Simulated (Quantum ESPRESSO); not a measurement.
# NaFeO2: magnetism against biaxial strain

How does biaxial strain change the magnetic state of NaFeO2?

Main program and level: Quantum ESPRESSO 7.5; PBE with U = 4.5 eV on Fe d (ortho-atomic projectors); plane waves with GBRV 1.5 PBE potentials, no spin-orbit coupling.

## Step 1: Starting point

It takes space group R-3m (No. 166, trigonal). Conventional cell: a = 3.018 Å, b = 3.018 Å, c = 16.011 Å, α = 90.00°, β = 90.00°, γ = 120.00°. Na has 6 O at 2.35 Å nearest. Nearest to Fe lie 6 O at 2.06 Å. Nearest to O lie 3 Fe at 2.06 Å and 3 Na at 2.35 Å. Farther neighbours and most contacts between anions are not listed.

As a file:

```cif
data_structure
_symmetry_space_group_name_H-M 'R-3m:H'
_symmetry_Int_Tables_number 166
_cell_length_a 3.0180
_cell_length_b 3.0180
_cell_length_c 16.0112
_cell_angle_alpha 90.000
_cell_angle_beta 90.000
_cell_angle_gamma 120.000
_cell_volume 126.30
loop_
_atom_site_label
_atom_site_type_symbol
_atom_site_symmetry_multiplicity
_atom_site_Wyckoff_symbol
_atom_site_fract_x
_atom_site_fract_y
_atom_site_fract_z
_atom_site_occupancy
Na1 Na 3 a 0.00000 0.00000 0.00000 1
Fe1 Fe 3 b 0.33333 0.66667 0.16667 1
O1 O 6 c 0.66667 0.33333 0.09847 1
```

The cell comes from Materials Project 2023-11-01, a database of computed structures, and need not be the stable phase.

## Step 2: Biaxial 0.96, ferro +

Lengths in the Cartesian xy plane scale by the factor; z is kept. Atoms keep their fractional places. Seeded atoms are those given a starting moment.

File pw.in:

```
&CONTROL
  calculation = 'scf'
  prefix = 'pwscf'
  outdir = './tmp'
  pseudo_dir = './pseudo'
  disk_io = 'nowf'
  tprnfor = .true.
  tstress = .true.
/
&SYSTEM
  ibrav = 0
  celldm(1) = 8
  nat = 4
  ntyp = 3
  ecutwfc = 40
  ecutrho = 280
  nbnd = 29
  occupations = 'smearing'
  smearing = 'fd'
  degauss = 0.00367493
  nspin = 2
  starting_magnetization(1) = 0
  starting_magnetization(2) = 0.25
  starting_magnetization(3) = 0
/
&ELECTRONS
  conv_thr = 8d-09
  electron_maxstep = 150
  mixing_beta = 0.3
/
ATOMIC_SPECIES
Na     22.9898 na_pbe_v1.5.uspp.F.UPF
Fe     55.8450 fe_pbe_v1.5.uspp.F.UPF
O      15.9990 o_pbe_v1.2.uspp.F.UPF
CELL_PARAMETERS alat
   0.3421922857250    0.1975648082692    1.2606964659090
  -0.3421922857250    0.1975648082692    1.2606964659090
   0.0000000000000   -0.3951296165361    1.2606964659090
ATOMIC_POSITIONS crystal
Na      0.0000000000    0.0000000000    0.0000000000
Fe      0.5000000000    0.5000000000    0.5000000000
O       0.7651388400    0.7651388400    0.7651388400
O       0.2348611600    0.2348611600    0.2348611600
K_POINTS automatic
8 8 8 0 0 0
HUBBARD {ortho-atomic}
U Fe-3d 4.5000
```

Run with:

```console
> OMP_NUM_THREADS=1 mpirun -n 4 pw.x -nk 4 -in pw.in > pw.out
```

What it wrote:

```text
Program PWSCF v.7.5 starts

     Message from routine setup:
     using ibrav=0 with symmetry is DISCOURAGED, use correct ibrav instead

     K-points division:     npool     =       4
     Subspace diagonalization in iterative solution of the eigenvalue problem:

     bravais-lattice index     =            0
     lattice parameter (alat)  =       8.0000  a.u.
     unit-cell volume          =     261.8253 (a.u.)^3
     number of atoms/cell      =            4
     number of atomic types    =            3
     number of electrons       =        37.00
     number of Kohn-Sham states=           29
     kinetic-energy cutoff     =      40.0000  Ry
     charge density cutoff     =     280.0000  Ry
     scf convergence threshold =      8.0E-09
     mixing beta               =       0.3000
     number of iterations used =            8  plain     mixing
     Exchange-correlation= SLA  PW   PBE  PBE
                           (   1   4   3   4   0   0   0)
     Hubbard projectors: ortho-atomic
     Hubbard parameters of DFT+U (Dudarev formulation) in eV:
     U(Fe-3d) =  4.5000

     Internal variables: lda_plus_u =T, lda_plus_u_kind = 0

     Internal variables: orbital_resolved =F, hub_pot_fix =F, apply_U = F

     celldm(1)=   8.000000  celldm(2)=   0.000000  celldm(3)=   0.000000
     celldm(4)=   0.000000  celldm(5)=   0.000000  celldm(6)=   0.000000

     crystal axes: (cart. coord. in units of alat)
               a(1) = (   0.342192   0.197565   1.260696 )
               a(2) = (  -0.342192   0.197565   1.260696 )
               a(3) = (   0.000000  -0.395130   1.260696 )

     reciprocal axes: (cart. coord. in units 2 pi/alat)
               b(1) = (  1.461167  0.843605  0.264404 )
               b(2) = ( -1.461167  0.843605  0.264404 )
               b(3) = ( -0.000000 -1.687210  0.264404 )

     PseudoPot. # 1 for Na read from file:
     na_pbe_v1.5.uspp.F.UPF
     Pseudo is Ultrasoft, Zval =  9.0

     PseudoPot. # 2 for Fe read from file:
     fe_pbe_v1.5.uspp.F.UPF
     Pseudo is Ultrasoft + core correction, Zval = 16.0

     PseudoPot. # 3 for O  read from file:
     o_pbe_v1.2.uspp.F.UPF
     Pseudo is Ultrasoft + core correction, Zval =  6.0

     atomic species   valence    mass     pseudopotential
     Na                9.00    22.98980     Na( 1.00)
     Fe               16.00    55.84500     Fe( 1.00)
     O                 6.00    15.99900     O ( 1.00)

     Starting magnetic structure
     atomic species   magnetization
     Na              0.000
     Fe              0.250
     O               0.000

     12 Sym. Ops., with inversion, found

   Cartesian axes

     site n.     atom                  positions (alat units)
         1        Na     tau(   1) = (   0.0000000   0.0000000   0.0000000  )
         2        Fe     tau(   2) = (   0.0000000   0.0000000   1.8910447  )
         3        O      tau(   3) = (  -0.0000000   0.0000000   2.8938235  )
         4        O      tau(   4) = (  -0.0000000   0.0000000   0.8882659  )

     number of k points=    65  Fermi-Dirac smearing, width (Ry)=  0.0037
                       cart. coord. in units 2pi/alat
        k(    1) = (   0.0000000   0.0000000   0.0000000), wk =   0.0019531
        k(    2) = (  -0.0000000  -0.2109013   0.0330505), wk =   0.0117188
        k(    3) = (  -0.0000000  -0.4218025   0.0661010), wk =   0.0117188
        k(    4) = (  -0.0000000  -0.6327038   0.0991515), wk =   0.0117188
        k(    5) = (   0.0000000   0.8436050  -0.1322021), wk =   0.0058594
        [... 60 further k-points ...]

     Dense  grid:    20717 G-vectors     FFT dimensions: (  60,  60,  60)

     Smooth grid:     8891 G-vectors     FFT dimensions: (  45,  45,  45)

     Check: negative core charge=   -0.000030
     Generating pointlists ...
     new r_m :   0.2240 (alat units)  1.7918 (a.u.) for type    1
     new r_m :   0.1946 (alat units)  1.5571 (a.u.) for type    2
     new r_m :   0.1946 (alat units)  1.5571 (a.u.) for type    3

     Initial potential from superposition of free atoms

     starting charge      35.9937, renormalised to      37.0000

     STARTING HUBBARD OCCUPATIONS:

     =================== HUBBARD OCCUPATIONS ===================
     ------------------------ ATOM    2 ------------------------
     Tr[ns(  2)] (up, down, total) =   5.00000  0.00000  5.00000
     Atomic magnetic moment for atom   2 =   5.00000
     [... lines left out ...]
     Number of occupied Hubbard levels =    5.0000

     Atomic wfc used for Hubbard projectors are orthogonalized

     Starting wfcs are   26 randomized atomic wfcs +    3 random wfcs

     Self-consistent Calculation

     iteration #  1     ecut=    40.00 Ry     beta= 0.30
     Davidson diagonalization with overlap
     ethr =  1.00E-02,  avg # of iterations =  4.9

     =================== HUBBARD OCCUPATIONS ===================
     ------------------------ ATOM    2 ------------------------
     Tr[ns(  2)] (up, down, total) =   4.96296  0.37418  5.33713
     Atomic magnetic moment for atom   2 =   4.58878
     [... lines left out ...]
     Number of occupied Hubbard levels =    5.3371

     total energy              =    -410.11446873 Ry
     estimated scf accuracy    <       0.95263684 Ry

     total magnetization       =     5.00 Bohr mag/cell
     absolute magnetization    =     5.00 Bohr mag/cell

     iteration #  2     ecut=    40.00 Ry     beta= 0.30
     Davidson diagonalization with overlap
     ethr =  2.57E-03,  avg # of iterations =  1.7

     total energy              =    -410.24668294 Ry
     estimated scf accuracy    <       0.15191812 Ry

     total magnetization       =     5.00 Bohr mag/cell
     absolute magnetization    =     5.00 Bohr mag/cell

     [... further iterations left out ...]

     iteration # 11     ecut=    40.00 Ry     beta= 0.30
     Davidson diagonalization with overlap
     ethr =  4.34E-10,  avg # of iterations =  2.0

     total energy              =    -410.26831268 Ry
     estimated scf accuracy    <       0.00000006 Ry

     total magnetization       =     5.00 Bohr mag/cell
     absolute magnetization    =     5.00 Bohr mag/cell

     iteration # 12     ecut=    40.00 Ry     beta= 0.30
     Davidson diagonalization with overlap
     ethr =  1.61E-10,  avg # of iterations =  2.0

     Magnetic moment per site  (integrated on atomic sphere of radius R)
     atom   1 (R=0.224)  charge=  7.9915  magn=  0.0090
     atom   2 (R=0.195)  charge= 13.0276  magn=  3.9609
     atom   3 (R=0.195)  charge=  5.5613  magn=  0.3147
     atom   4 (R=0.195)  charge=  5.5613  magn=  0.3147

     End of self-consistent calculation

     =================== HUBBARD OCCUPATIONS ===================
     ------------------------ ATOM    2 ------------------------
     Tr[ns(  2)] (up, down, total) =   4.98280  0.73870  5.72149
     Atomic magnetic moment for atom   2 =   4.24410
     [... lines left out ...]
     Number of occupied Hubbard levels =    5.7215

     Number of k-points >= 100: set verbosity='high' to print the bands.

     the Fermi energy is    11.0021 ev

!    total energy              =    -410.26831275 Ry
     estimated scf accuracy    <          1.1E-09 Ry
     smearing contrib. (-TS)   =      -0.00000000 Ry
     internal energy E=F+TS    =    -410.26831275 Ry

     The total energy is F=E-TS. E is the sum of the following terms:
     one-electron contribution =    -234.05807559 Ry
     hartree contribution      =     135.36333296 Ry
     xc contribution           =     -58.60465346 Ry
     ewald contribution        =    -253.06858910 Ry
     Hubbard energy            =       0.09967244 Ry

     total magnetization       =     5.00 Bohr mag/cell
     absolute magnetization    =     5.00 Bohr mag/cell

     convergence has been achieved in  12 iterations

     Forces acting on atoms (cartesian axes, Ry/au):

     atom    1 type  1   force =    -0.00000000    0.00000000    0.00000000
     atom    2 type  2   force =     0.00000000    0.00000000   -0.00000000
     atom    3 type  3   force =    -0.00000000    0.00000000   -0.03255280
     atom    4 type  3   force =    -0.00000000   -0.00000000    0.03255280

     Total force =     0.046037     Total SCF correction =     0.000036

     Computing stress (Cartesian axis) and pressure

          total   stress  (Ry/bohr**3)                   (kbar)     P=      250.29
   0.00195897   0.00000000  -0.00000000          288.17        0.00       -0.00
   0.00000000   0.00195897  -0.00000000            0.00      288.17       -0.00
  -0.00000000  -0.00000000   0.00118644           -0.00       -0.00      174.53

=------------------------------------------------------------------------------=
   JOB DONE.
=------------------------------------------------------------------------------=
```

The job ended after 83 s (4 MPI ranks of Intel Xeon at 2.70GHz, shared host; peak memory 0.47 GiB; 5.5 min of CPU time).

Spin moment in the atom's sphere by atom:

```csv
atom,spin moment in the atom's sphere (μB)
Na1,0.01
Fe2,3.96
O3,0.31
O4,0.31
```

This step gave:

```
smearing term TS       : 2.38e-8 eV
pressure               : 25.03 GPa
magnetization          : 5 μB
absolute magnetization : 5.003 μB
final state            : ferromagnetic
```

## Step 3: Biaxial 0.96, antiferro q=(1/2,1/2,1/2) +-

The wavevector q is in fractions of the reciprocal vectors of the crystal's primitive cell, as the cells of these inputs are built from it; moments change sign between cells as cos(2π q·R).

File pw.in:

```
&CONTROL
  calculation = 'scf'
  prefix = 'pwscf'
  outdir = './tmp'
  pseudo_dir = './pseudo'
  disk_io = 'nowf'
  tprnfor = .true.
  tstress = .true.
/
&SYSTEM
  ibrav = 0
  celldm(1) = 8
  nat = 8
  ntyp = 4
  ecutwfc = 40
  ecutrho = 280
  nbnd = 49
  occupations = 'smearing'
  smearing = 'fd'
  degauss = 0.00367493
  nspin = 2
  starting_magnetization(1) = 0
  starting_magnetization(2) = 0.25
  starting_magnetization(3) = -0.25
  starting_magnetization(4) = 0
/
&ELECTRONS
  conv_thr = 1.6d-08
  electron_maxstep = 150
  mixing_beta = 0.3
/
ATOMIC_SPECIES
Na     22.9898 na_pbe_v1.5.uspp.F.UPF
Fe1    55.8450 fe_pbe_v1.5.uspp.F.UPF
Fe2    55.8450 fe_pbe_v1.5.uspp.F.UPF
O      15.9990 o_pbe_v1.2.uspp.F.UPF
CELL_PARAMETERS alat
   0.6843845714477    0.3951296165361    2.5213929318180
   0.0000000000000    0.3951296165361    2.5213929318180
   0.3421922857250   -0.1975648082692    2.5213929318180
ATOMIC_POSITIONS crystal
Na      0.0000000000    0.0000000000    0.0000000000
Na      0.5000000000    0.0000000000    0.0000000000
Fe1     0.7500000000    0.5000000000    0.5000000000
Fe2     0.2500000000    0.5000000000    0.5000000000
O       0.6174305800    0.7651388400    0.7651388400
O       0.1174305800    0.7651388400    0.7651388400
O       0.8825694200    0.2348611600    0.2348611600
O       0.3825694200    0.2348611600    0.2348611600
K_POINTS automatic
4 8 8 0 0 0
HUBBARD {ortho-atomic}
U Fe1-3d 4.5000
U Fe2-3d 4.5000
```

What it wrote:

```text
     [... lines left out ...]
Program PWSCF v.7.5 starts
     [... lines left out ...]
     number of atoms/cell      =            8
     [... lines left out ...]
     number of electrons       =        74.00
     number of Kohn-Sham states=           49
     kinetic-energy cutoff     =      40.0000  Ry
     charge density cutoff     =     280.0000  Ry
     scf convergence threshold =      1.6E-08
     [... lines left out ...]
     12 Sym. Ops., with inversion, found ( 6 have fractional translation)
     [... lines left out ...]
     number of k points=    35  Fermi-Dirac smearing, width (Ry)=  0.0037
     [... lines left out ...]
     iteration # 12     ecut=    40.00 Ry     beta= 0.30
     [... lines left out ...]
     Magnetic moment per site  (integrated on atomic sphere of radius R)
     atom   1 (R=0.224)  charge=  7.9916  magn=  0.0000
     atom   2 (R=0.224)  charge=  7.9916  magn=  0.0000
     atom   3 (R=0.195)  charge= 13.0277  magn=  3.9600
     atom   4 (R=0.195)  charge= 13.0277  magn= -3.9600
     atom   5 (R=0.195)  charge=  5.5611  magn= -0.3120
     atom   6 (R=0.195)  charge=  5.5611  magn=  0.3120
     atom   7 (R=0.195)  charge=  5.5611  magn= -0.3120
     atom   8 (R=0.195)  charge=  5.5611  magn=  0.3120
     [... lines left out ...]
     Tr[ns(  3)] (up, down, total) =   4.98259  0.73940  5.72199
     [... lines left out ...]
     Tr[ns(  4)] (up, down, total) =   0.73939  4.98258  5.72198
     [... lines left out ...]
     the Fermi energy is    11.0104 ev
!    total energy              =    -820.53695759 Ry
     estimated scf accuracy    <          7.9E-09 Ry
     smearing contrib. (-TS)   =      -0.00000000 Ry
     [... lines left out ...]
     total magnetization       =    -0.00 Bohr mag/cell
     absolute magnetization    =     9.98 Bohr mag/cell
     convergence has been achieved in  12 iterations
     [... lines left out ...]
     Total force =     0.065255     Total SCF correction =     0.000032
     [... lines left out ...]
          total   stress  (Ry/bohr**3)                   (kbar)     P=      250.63
     [... lines left out ...]
```

It took 11 min on 4 MPI ranks; peak memory 2.5 GiB; 44 min of CPU time.

Spin moment in the atom's sphere by atom:

```
atom  spin moment in the atom's sphere (μB)
 Na1                                   0.00
 Na2                                   0.00
 Fe3                                   3.96
 Fe4                                  -3.96
  O5                                  -0.31
  O6                                   0.31
  O7                                  -0.31
  O8                                   0.31
```

Numbers from this step:

| Quantity | Value |
| --- | --- |
| smearing term TS | 3.79e-8 eV |
| pressure | 25.06 GPa |
| magnetization | 0 μB |
| absolute magnetization | 9.978 μB |
| final state | antiferromagnetic |

## Step 4: Biaxial 0.96, no spin polarisation

File pw.in:

```
&CONTROL
  calculation = 'scf'
  prefix = 'pwscf'
  outdir = './tmp'
  pseudo_dir = './pseudo'
  disk_io = 'nowf'
  tprnfor = .true.
  tstress = .true.
/
&SYSTEM
  ibrav = 0
  celldm(1) = 8
  nat = 4
  ntyp = 3
  ecutwfc = 40
  ecutrho = 280
  nbnd = 27
  occupations = 'smearing'
  smearing = 'fd'
  degauss = 0.00367493
/
&ELECTRONS
  conv_thr = 8d-09
  electron_maxstep = 150
  mixing_beta = 0.3
/
ATOMIC_SPECIES
Na     22.9898 na_pbe_v1.5.uspp.F.UPF
Fe     55.8450 fe_pbe_v1.5.uspp.F.UPF
O      15.9990 o_pbe_v1.2.uspp.F.UPF
CELL_PARAMETERS alat
   0.3421922857250    0.1975648082692    1.2606964659090
  -0.3421922857250    0.1975648082692    1.2606964659090
   0.0000000000000   -0.3951296165361    1.2606964659090
ATOMIC_POSITIONS crystal
Na      0.0000000000    0.0000000000    0.0000000000
Fe      0.5000000000    0.5000000000    0.5000000000
O       0.7651388400    0.7651388400    0.7651388400
O       0.2348611600    0.2348611600    0.2348611600
K_POINTS automatic
8 8 8 0 0 0
HUBBARD {ortho-atomic}
U Fe-3d 4.5000
```

What it wrote:

```text
     [... lines left out ...]
Program PWSCF v.7.5 starts
     [... lines left out ...]
     number of atoms/cell      =            4
     [... lines left out ...]
     number of electrons       =        37.00
     number of Kohn-Sham states=           27
     kinetic-energy cutoff     =      40.0000  Ry
     charge density cutoff     =     280.0000  Ry
     scf convergence threshold =      8.0E-09
     [... lines left out ...]
     12 Sym. Ops., with inversion, found
     [... lines left out ...]
     number of k points=    65  Fermi-Dirac smearing, width (Ry)=  0.0037
     [... lines left out ...]
     iteration # 13     ecut=    40.00 Ry     beta= 0.30
     [... lines left out ...]
     Tr[ns(  2)] =   6.20193
     [... lines left out ...]
     the Fermi energy is     9.5557 ev
!    total energy              =    -410.12362510 Ry
     estimated scf accuracy    <          5.6E-10 Ry
     smearing contrib. (-TS)   =      -0.00198987 Ry
     [... lines left out ...]
     convergence has been achieved in  13 iterations
     [... lines left out ...]
     Total force =     0.079669     Total SCF correction =     0.000080
     [... lines left out ...]
          total   stress  (Ry/bohr**3)                   (kbar)     P=       -6.08
     [... lines left out ...]
```

Elapsed: 58 s, on 4 MPI ranks; peak memory 0.39 GiB.

Numbers from this step:

```
smearing term TS : 0.02707 eV
pressure         : -0.6081 GPa
final state      : non-magnetic (no spin polarisation)
```

(Part 1 of 2 ends here.)

[Logs and program files are shortened in this print: banners, set-up blocks, solver, clock and traceback lines can be left out without a mark of their own.]

[Logs are printed without paths, hosts, clocks, repeated set-up lines and the standing remarks that a program may print on its own settings, such as how far it seeks lower states.]

[Hosts, paths, dates, database ids (printed as entryN), source tags and the programs' standing remarks are cut or masked in the printed files.]

[Where a cell is said to come from a database of computed structures, the database is the Materials Project.]
